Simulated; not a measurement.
## Charge state 0 of V_Zn-H2 in ZnO (P6_3mc)

Aim: the structure, spin and electronic states of V_Zn-H2 in ZnO (P6_3mc) with charge 0. The model is a cell of 96 host atoms with 1 Zn taken out and 2 H put in.

Program: an electronic-structure code. Level of theory: plane-wave PAW DFT, r2SCAN; relaxation and single points of a defect supercell. Results are calculated unless marked as measured.

## Step 1: The starting structure

The cell holds 97 atoms: 47 Zn, 48 O and 2 H. Its edges and angles: a = 11.206 Å, b = 11.206 Å, c = 10.425 Å, α = 90.0°, β = 90.0°, γ = 120.0°. It derives from ZnO (space group P6_3mc). Nearest the centre at fractional (0.500, 0.333, 0.499): H96 at 0.97 Å, H97 at 0.97 Å, O12 at 1.97 Å, O82 at 1.97 Å, O57 at 1.97 Å, O66 at 1.98 Å, Zn3 at 3.21 Å, Zn15 at 3.21 Å.

Screening for the image-charge correction: ε∞ = (5.17, 5.17, 5.22), ε0 = (9.39, 9.39, 10.09), computed on the host (DFPT, PBEsol, on the LDA cell), and a cell off the functional's own equilibrium shifts the ionic part.

The cell's shortest repeat is 10.4 Å.

## Step 2: Geometry, r2SCAN

Random displacements of about 0.05 Å break the site symmetry at the start, so that the relaxation can reach a distorted minimum if there is one. Forces are taken at the zone centre alone.

Contents of q0.relax_smeared/input.yaml:

```yaml
crystal:
  lattice:
    - [4.85232403, 2.80149053, 0.0]
    - [-4.85232398, 2.80149061, 0.0]
    - [0.0, 0.0, 5.21260589]
  atoms:
    - { symbol: Zn, position: [0.0, 0.33333333, 0.49821821] }
    - { symbol: Zn, position: [0.33333333, 0.0, 0.49821821] }
    - { symbol: Zn, position: [0.66666667, 0.66666667, 0.49821821] }
    - { symbol: Zn, position: [0.0, 0.66666667, 0.99821821] }
    - { symbol: Zn, position: [0.33333333, 0.33333333, 0.99821821] }
    - { symbol: Zn, position: [0.66666667, 0.0, 0.99821821] }
    - { symbol: O, position: [0.0, 0.66666667, 0.37778179] }
    - { symbol: O, position: [0.33333333, 0.33333333, 0.37778179] }
    - { symbol: O, position: [0.66666667, 0.0, 0.37778179] }
    - { symbol: O, position: [0.0, 0.33333333, 0.87778179] }
    - { symbol: O, position: [0.33333333, 0.0, 0.87778179] }
    - { symbol: O, position: [0.66666667, 0.66666667, 0.87778179] }
  supercell: [2, 2, 2]
  defects:
    - { vacancy: 51 }
    - { interstitial: { symbol: H, position: [0.417988, 0.333333, 0.46948] } }
    - { interstitial: { symbol: H, position: [0.5, 0.251321, 0.46948] } }
basis:
  ecutwfc: 500
  xc_grid: 2
hamiltonian:
  xc: r2scan
kpoints:
  mp_grid: { grid: [1, 1, 1] }
scf:
  occupations: { method: fermi_dirac, width: 0.01 }
  max_iter: 80
output:
  forces: true
  charged_corrections:
    epsilon: [5.17, 5.17, 5.22]
    static_epsilon: [9.39, 9.39, 10.09]
    defect_position: [0.5, 0.333333, 0.499109]
relax:
  f_tol: 0.01
  max_steps: 80
  random_displacement: { amplitude: 0.05, seed: 6572 }
checkpoint:
  write: "../q0.relax_smeared.run"
  compress: false
  write_wavefunctions: true
  write_every: 100000
```

Launch:

```
$ dft run input.yaml --threads 4 --pin off --max-ram 14131MiB --backend cpu --events-out ev --progress --plain --runs-dir out
```

Numbers of over 12 decimals in the logs are rounded to 6 here.

The log of the run:

```text
[... repeated set-up lines and file paths are left out, and long positions are rounded to six places ...]
Engine: dft, aarch64-unknown-linux-gnu
Pseudopotentials: kind: paw
Pseudopotential: Zn, paw, valence charge 12, recommended cutoff 500 eV (meta_gga), Zn.paw
Pseudopotential: O, paw, valence charge 6, recommended cutoff 500 eV (meta_gga), O.paw
Pseudopotential: H, paw, valence charge 1, recommended cutoff 500 eV (meta_gga), H.paw
Functional definition: r2SCAN
  parameter k0 = 0.174
  parameter k1 = 0.065
  parameter a1 = 4.9479
  exchange = r2scan_x(k0 = k0, k1 = k1, a1 = a1)
  correlation = r2scan_c
Crystal: 97 atoms, lattice volume = 1133.741 Å³
Basis set: ecut = 500 eV, 28701 PW (Γ), exchange–correlation on 180×180×160 points (8 copies of the dense FFT grid, shifted against one another)
Bands: 524, of which v1, the nominal top of the filled ones, is band 427 counted from 1 (426 counted from 0)
Symmetry: 1 space group operations
k-points: 1
Non-local potential: Zn, projectors of the file, l = 0: 2, l = 1: 2, l = 2: 3, l = 3: 1
Non-local potential: O, projectors of the file, l = 0: 2, l = 1: 2, l = 2: 1
Non-local potential: H, projectors of the file, l = 0: 2, l = 1: 1
PAW form: soft (Blöchl's): semilocal exchange-correlation on the pseudo side does not see the compensation charge
PAW frozen core: Zn, regenerated for the run's functional (the file was generated under x = pbe(κ = 0.804, μ = 0.219515), c = pbe(β = 0.066725))
PAW frozen core: O, regenerated for the run's functional (the file was generated under x = pbe(κ = 0.804, μ = 0.219515), c = pbe(β = 0.066725))
PAW one-centre angular grid: Zn, 590 points (default); XC on 261 of its mesh's 2673 points in the sphere
PAW one-centre angular grid: O, 302 points (default); XC on 160 Gauss nodes
PAW one-centre angular grid: H, 302 points (default); XC on 160 Gauss nodes
Initial density: superposition of atomic densities (neutral atoms: chi_scale 0, normalization atom), corrected by the library's trained network
Initial wavefunctions: pseudopotential atomic-orbital guess
Functional: x = r2scan, c = r2scan; τ floored in thin density (d = 2e-4 eV/Å³)
SCF iter   1: F=—  HF=-183658.554294 eV  |F-HF|=—  |Δ(HF+E_count)|=         —  Δρ=2.05e-2  dr2=2.41e0  dr2_τ=2.58e0  ethr=1.77e-3  ⟨swp⟩=6.0  Hψ=2041  notcnv=0  defer=49
preconditioner: auto → Resta (q_TF=auto, 2.602 Å⁻¹)  ε∞=6.5  [insulator: Δε(μ)=1.238 eV  Ē_g=13.708 eV  σ=0.010 eV  W_gap=1.00  n_scr=332 (ndim 8)  ℏωp=32.2 eV  f_vac=0.036  D(μ)=0.00/eV (n_scr^D=0)  ε∞_Penn≈6.5]
SCF iter   2: F=—  HF=-183659.024339 eV  |F-HF|=—  |Δ(HF+E_count)|=   4.70e-1  Δρ=5.21e-3  dr2=2.59e-1  dr2_τ=1.79e-2  ethr=2.83e-4  ⟨swp⟩=2.0  Hψ=992  notcnv=0  defer=88
SCF iter   3: F=—  HF=-183658.961571 eV  |F-HF|=—  |Δ(HF+E_count)|=   6.28e-2  Δρ=4.90e-3  dr2=1.43e-1  dr2_τ=5.52e-3  ethr=3.03e-5  ⟨swp⟩=2.0  Hψ=822  notcnv=0  defer=88
SCF iter   4: F=—  HF=-183658.930706 eV  |F-HF|=—  |Δ(HF+E_count)|=   3.09e-2  Δρ=6.15e-4  dr2=4.49e-3  dr2_τ=7.97e-4  ethr=1.68e-5  ⟨swp⟩=2.0  Hψ=824  notcnv=0  defer=88
SCF iter   5: F=—  HF=-183658.932247 eV  |F-HF|=—  |Δ(HF+E_count)|=   1.54e-3  Δρ=3.22e-4  dr2=1.09e-3  dr2_τ=7.06e-5  ethr=5.26e-7  ⟨swp⟩=2.0  Hψ=817  notcnv=0  defer=88
SCF iter   6: F=—  HF=-183658.934051 eV  |F-HF|=—  |Δ(HF+E_count)|=   1.80e-3  Δρ=2.42e-4  dr2=5.98e-4  dr2_τ=8.00e-5  ethr=1.28e-7  ⟨swp⟩=2.0  Hψ=863  notcnv=0  defer=88
SCF iter   7: F=—  HF=-183658.933912 eV  |F-HF|=—  |Δ(HF+E_count)|=   1.40e-4  Δρ=4.20e-5  dr2=2.55e-5  dr2_τ=9.10e-7  ethr=7.01e-8  ⟨swp⟩=2.0  Hψ=863  notcnv=0  defer=88
SCF iter   8: F=—  HF=-183658.933934 eV  |F-HF|=—  |Δ(HF+E_count)|=   2.22e-5  Δρ=3.06e-5  dr2=7.93e-6  dr2_τ=2.97e-7  ethr=2.98e-9  ⟨swp⟩=3.0  Hψ=1140  notcnv=0  defer=88
SCF iter   9: F=-183658.933930 eV  HF=-183658.933931 eV  |F-HF|=1.63e-6  |Δ(HF+E_count)|=   2.67e-6  Δρ=1.29e-5  dr2=2.05e-6  dr2_τ=5.25e-8  ethr=2.93e-10  ⟨swp⟩=5.0  Hψ=2045  notcnv=0
SCF 1 converged in 9 iterations: F = -183658.933930 eV  dr2 = 2.05e-6
  greatest PAW one-centre occupation: 0.987 electrons in one spin orbital (limit 2), on the Zn atom at site 48 (counted from 0), in its partial waves of l = 2
relax step   1: F+E_penalty+E_count = -183658.93392959 eV  Δ(F+E_penalty+E_count) = +0.000e0 eV  max|allowed force component| = 1.792e0 eV/Å  Δτ_max = 0.0000 Å  (9 SCF iters, dr2 threshold 2.50e-6 eV, accepted)
[... the SCF cycles and remarks between the steps are left out from here to the last step ...]
relax step   2: F+E_penalty+E_count = -183660.23553193 eV  Δ(F+E_penalty+E_count) = -1.302e0 eV  max|allowed force component| = 9.237e-1 eV/Å  Δτ_max = 0.1973 Å  (7 SCF iters, dr2 threshold 1.00e-4 eV, accepted)
relax step   3: F+E_penalty+E_count = -183661.05394906 eV  Δ(F+E_penalty+E_count) = -8.184e-1 eV  max|allowed force component| = 2.014e-1 eV/Å  Δτ_max = 0.0854 Å  (7 SCF iters, dr2 threshold 5.33e-5 eV, accepted)
relax step   4: F+E_penalty+E_count = -183661.06502952 eV  Δ(F+E_penalty+E_count) = -1.108e-2 eV  max|allowed force component| = 8.520e-2 eV/Å  Δτ_max = 0.0363 Å  (7 SCF iters, dr2 threshold 2.54e-6 eV, accepted)
relax step   5: F+E_penalty+E_count = -183661.06861426 eV  Δ(F+E_penalty+E_count) = -3.585e-3 eV  max|allowed force component| = 5.257e-2 eV/Å  Δτ_max = 0.0457 Å  (7 SCF iters, dr2 threshold 4.54e-7 eV, accepted)
relax step   6: F+E_penalty+E_count = -183661.06959518 eV  Δ(F+E_penalty+E_count) = -9.809e-4 eV  max|allowed force component| = 8.494e-3 eV/Å  Δτ_max = 0.0144 Å  (6 SCF iters, dr2 threshold 4.95e-7 eV, accepted)
iter 1 solved again at ethr=2.96e-11 eV; its pass at ethr=3.10e-3 eV (dr2=2.53e-7 eV) is discarded
SCF iter   1: F=—  HF=-183661.069595 eV  |F-HF|=—  |Δ(HF+E_count)|=         —  Δρ=4.69e-6  dr2=2.52e-7  dr2_τ=2.19e-8  ethr=2.96e-11  ⟨swp⟩=1.0  Hψ=1455  notcnv=0  defer=88
SCF iter   2: F=-183661.069595 eV  HF=-183661.069595 eV  |F-HF|=1.09e-8  |Δ(HF+E_count)|=   3.91e-8  Δρ=1.79e-6  dr2=6.73e-8  dr2_τ=4.84e-9  ethr=1.17e-11  ⟨swp⟩=3.0  Hψ=2060  notcnv=0
SCF 7 converged in 2 iterations: F = -183661.069595 eV  dr2 = 6.73e-8
relax step   7: F+E_penalty+E_count = -183661.06959530 eV  Δ(F+E_penalty+E_count) = -1.277e-7 eV  max|allowed force component| = 8.422e-3 eV/Å  Δτ_max = 0.0000 Å  (2 SCF iters, accepted)
NSCF: frozen V_eff on 1 k-points
the band table was solved once a step of the walk had ended and its energy, with any forces and stress, was formed, with the checks that follow a solve (1724 applications of the Hamiltonian). They found nothing against the state; [...]
iter 1 solved again at ethr=7.88e-12 eV; its pass at ethr=3.10e-3 eV (dr2=6.73e-8 eV) is discarded
SCF iter   1: F=—  HF=-183661.069595 eV  |F-HF|=—  |Δ(HF+E_count)|=         —  Δρ=1.79e-6  dr2=6.73e-8  dr2_τ=4.84e-9  ethr=7.88e-12  ⟨swp⟩=1.0  Hψ=1455  notcnv=0
SCF iter   2: F=-183661.069595 eV  HF=-183661.069595 eV  |F-HF|=2.88e-9  |Δ(HF+E_count)|=   2.36e-9  Δρ=1.24e-6  dr2=3.55e-8  dr2_τ=5.22e-10  ethr=7.88e-12  ⟨swp⟩=4.0  Hψ=1684  notcnv=0
SCF 8 converged in 2 iterations: F = -183661.069595 eV  dr2 = 3.55e-8
NSCF: frozen V_eff on 1 k-points
the band table was solved once a step of the walk had ended and its energy, with any forces and stress, was formed, with the checks that follow a solve (1397 applications of the Hamiltonian). They found nothing against the state; [...]
SCF converged after 2 iterations
Free energy (F): -183661.069595 eV
Harris-Foulkes:  -183661.069595 eV  (|F-HF|=2.88e-9)
Internal energy: -183661.069595 eV  (E = F + TS)
E sigma→0 (E₀):  -183661.069595 eV
Fermi energy:    7.476747 eV
--- Per-component energies (eV) ---
  E_band       = 1024.656754
  E_kinetic    = 14606.163640
  E_local      = -95732.526400  (includes V_loc(G=0)·N_el)
  E_nonlocal   = 31604.223783
  E_hartree    = 39527.999111
  E_xc         = -9319.365437
  E_vxc        = -7549.964535  (∫ρ·V_xc dr)
  E_paw        = -94847.313319  (= ΣΔE_a)
  E_vpaw       = -21418.105231  (= ΣTr[D̂ρ^β])
  E_aug_tail   = 0.043891  (compensation charges beyond the density's cutoff)
  E_vtau       = 458.826180  (kinetic-family band-sum trace: ∫τ·v_τ [+ j·A + Jᵃ·Aᵃ] dr)
  E_ewald      = -69490.178621
  E_core_change = -10.116244  (= ΣΔE_core)
  E_smearing   = -0.000000  (= −TS)
  E_closure    = 0.000000  (closes the sum)
  Σ components = -183661.069595   (vs F -183661.069595, Δ=0.00e0)
--- Forces (eV/Å), atoms counted from 1 ---
  atom   1  Zn     0.00036856    -0.00045001     0.00045195
  atom   2  Zn    -0.00022745     0.00147970     0.00377320
  atom   3  Zn     0.00040413    -0.00071406    -0.00518931
  [... 8 atoms left out ...]
  atom  12  O      0.00513977     0.00111723     0.00537900
  [... 2 atoms left out ...]
  atom  15  Zn     0.00320159     0.00089584    -0.00933019
  [... 41 atoms left out ...]
  atom  57  O     -0.00792142    -0.00233604     0.00191525
  [... 8 atoms left out ...]
  atom  66  O     -0.00101656     0.00268586     0.00720249
  [... 6 atoms left out ...]
  atom  73  Zn    -0.00039070    -0.00387271    -0.00201893
  [... 8 atoms left out ...]
  atom  82  O     -0.00052738    -0.00261245    -0.00488099
  [... 2 atoms left out ...]
  atom  85  Zn    -0.00038786    -0.00110232    -0.00085538
  [... 10 atoms left out ...]
  atom  96  H     -0.00139775     0.00047119    -0.00824637
  atom  97  H      0.00220077     0.00368866    -0.00483985
  max |Σ_I F_I| component: 1.19e-1 eV/Å
--- Band table (eV) ---
  k-point 0: bands = ["-13.9200", "-13.7960", "-12.2691", "-11.9736", [... 516 left out ...] "17.0267", "17.0280", "17.0619", "17.0648"]
--- Relaxed structure (7 steps of the walk, 7 accepted, 0 SCFs on fresh bases) ---
  F+E_penalty+E_count = -183661.06959530 eV   max|allowed force component| = 8.422e-3 eV/Å
  atoms:
    - { symbol: Zn, position: [0.000344, 0.167089, 0.249268] }
    - { symbol: Zn, position: [0.166693, 1.2532610324106352e-5, 0.248510] }
    - { symbol: Zn, position: [0.336738, 0.335524, 0.242314] }
    [... 8 atoms left out ...]
    - { symbol: O, position: [0.332269, 0.337730, 0.439109] }
    [... 2 atoms left out ...]
    - { symbol: Zn, position: [0.336753, 0.333427, 0.747616] }
    [... 41 atoms left out ...]
    - { symbol: O, position: [0.504436, 0.165513, 0.439007] }
    [... 8 atoms left out ...]
    - { symbol: O, position: [0.495343, 0.328731, 0.685506] }
    [... 6 atoms left out ...]
    - { symbol: Zn, position: [0.666634, 0.499960, 0.252464] }
    [... 8 atoms left out ...]
    - { symbol: O, position: [0.663259, 0.496595, 0.436582] }
    [... 2 atoms left out ...]
    - { symbol: Zn, position: [0.659523, 0.492885, 0.739129] }
    [... 10 atoms left out ...]
    - { symbol: H, position: [0.418105, 0.352160, 0.476812] }
    - { symbol: H, position: [0.518750, 0.251390, 0.476479] }
```

It took 3.1 min on 4 threads of Arm Neoverse V2, shared host; peak memory 2.9 GiB.

Relaxation path:

| step | energy less that of the first step (eV) | largest force component (eV/Å) |
| --- | --- | --- |
| 1 | 0.0000 | 1.7920 |
| 2 | -1.3016 | 0.9237 |
| 3 | -2.1200 | 0.2014 |
| 4 | -2.1311 | 0.0852 |
| 5 | -2.1347 | 0.0526 |
| 6 | -2.1357 | 0.0085 |
| 7 | -2.1357 | 0.0084 |

The atoms that moved most (Å, from the sites as typed, ahead of the random displacement, the mean shift of all atoms taken out):

| atom | dx | dy | dz | length |
| --- | --- | --- | --- | --- |
| H96 | -0.182 | 0.102 | 0.078 | 0.222 |
| H97 | 0.181 | 0.102 | 0.074 | 0.221 |
| Zn85 | 0.000 | -0.084 | -0.103 | 0.132 |
| Zn52 | 0.100 | 0.062 | 0.040 | 0.124 |
| Zn30 | -0.099 | 0.062 | 0.040 | 0.124 |
| Zn77 | -0.057 | -0.052 | -0.016 | 0.079 |
| Zn76 | 0.057 | -0.051 | -0.016 | 0.078 |
| Zn49 | -0.011 | 0.027 | -0.071 | 0.077 |

The largest force component ends at 0.0084 eV/Å, within the tolerance of 0.01 eV/Å. The energy fell by 2.14 eV, counted from the randomly displaced start.

The atoms nearest to the centre after the run:

| atom | distance (Å) |
| --- | --- |
| H96 | 1.065 |
| H97 | 1.066 |
| O82 | 1.942 |
| O66 | 1.944 |
| O12 | 2.005 |
| O57 | 2.006 |
| Zn85 | 3.075 |
| Zn77 | 3.165 |
| Zn76 | 3.166 |
| Zn60 | 3.171 |
| Zn15 | 3.172 |
| Zn73 | 3.178 |

Neighbours of the added atoms: H96: O12 0.97, H97 1.95, O66 2.40 Å; H97: O57 0.97, H96 1.95, O66 2.41 Å.

(Part 1 of 2 ends here.)

[Logs are printed without paths, hosts, clocks, repeated set-up lines and the standing remarks that a program may print on its own settings, such as how far it seeks lower states.]

[Hosts, paths, dates, database ids (printed as entryN), source tags and the programs' standing remarks are cut or masked in the printed files.]

[A defect's name tells the site on which it was built; relaxed atoms can leave that site.]

[For some hosts the program warned that the k-mesh of the response run may be too coarse for force constants and the static dielectric constant; such warnings are not shown here.]
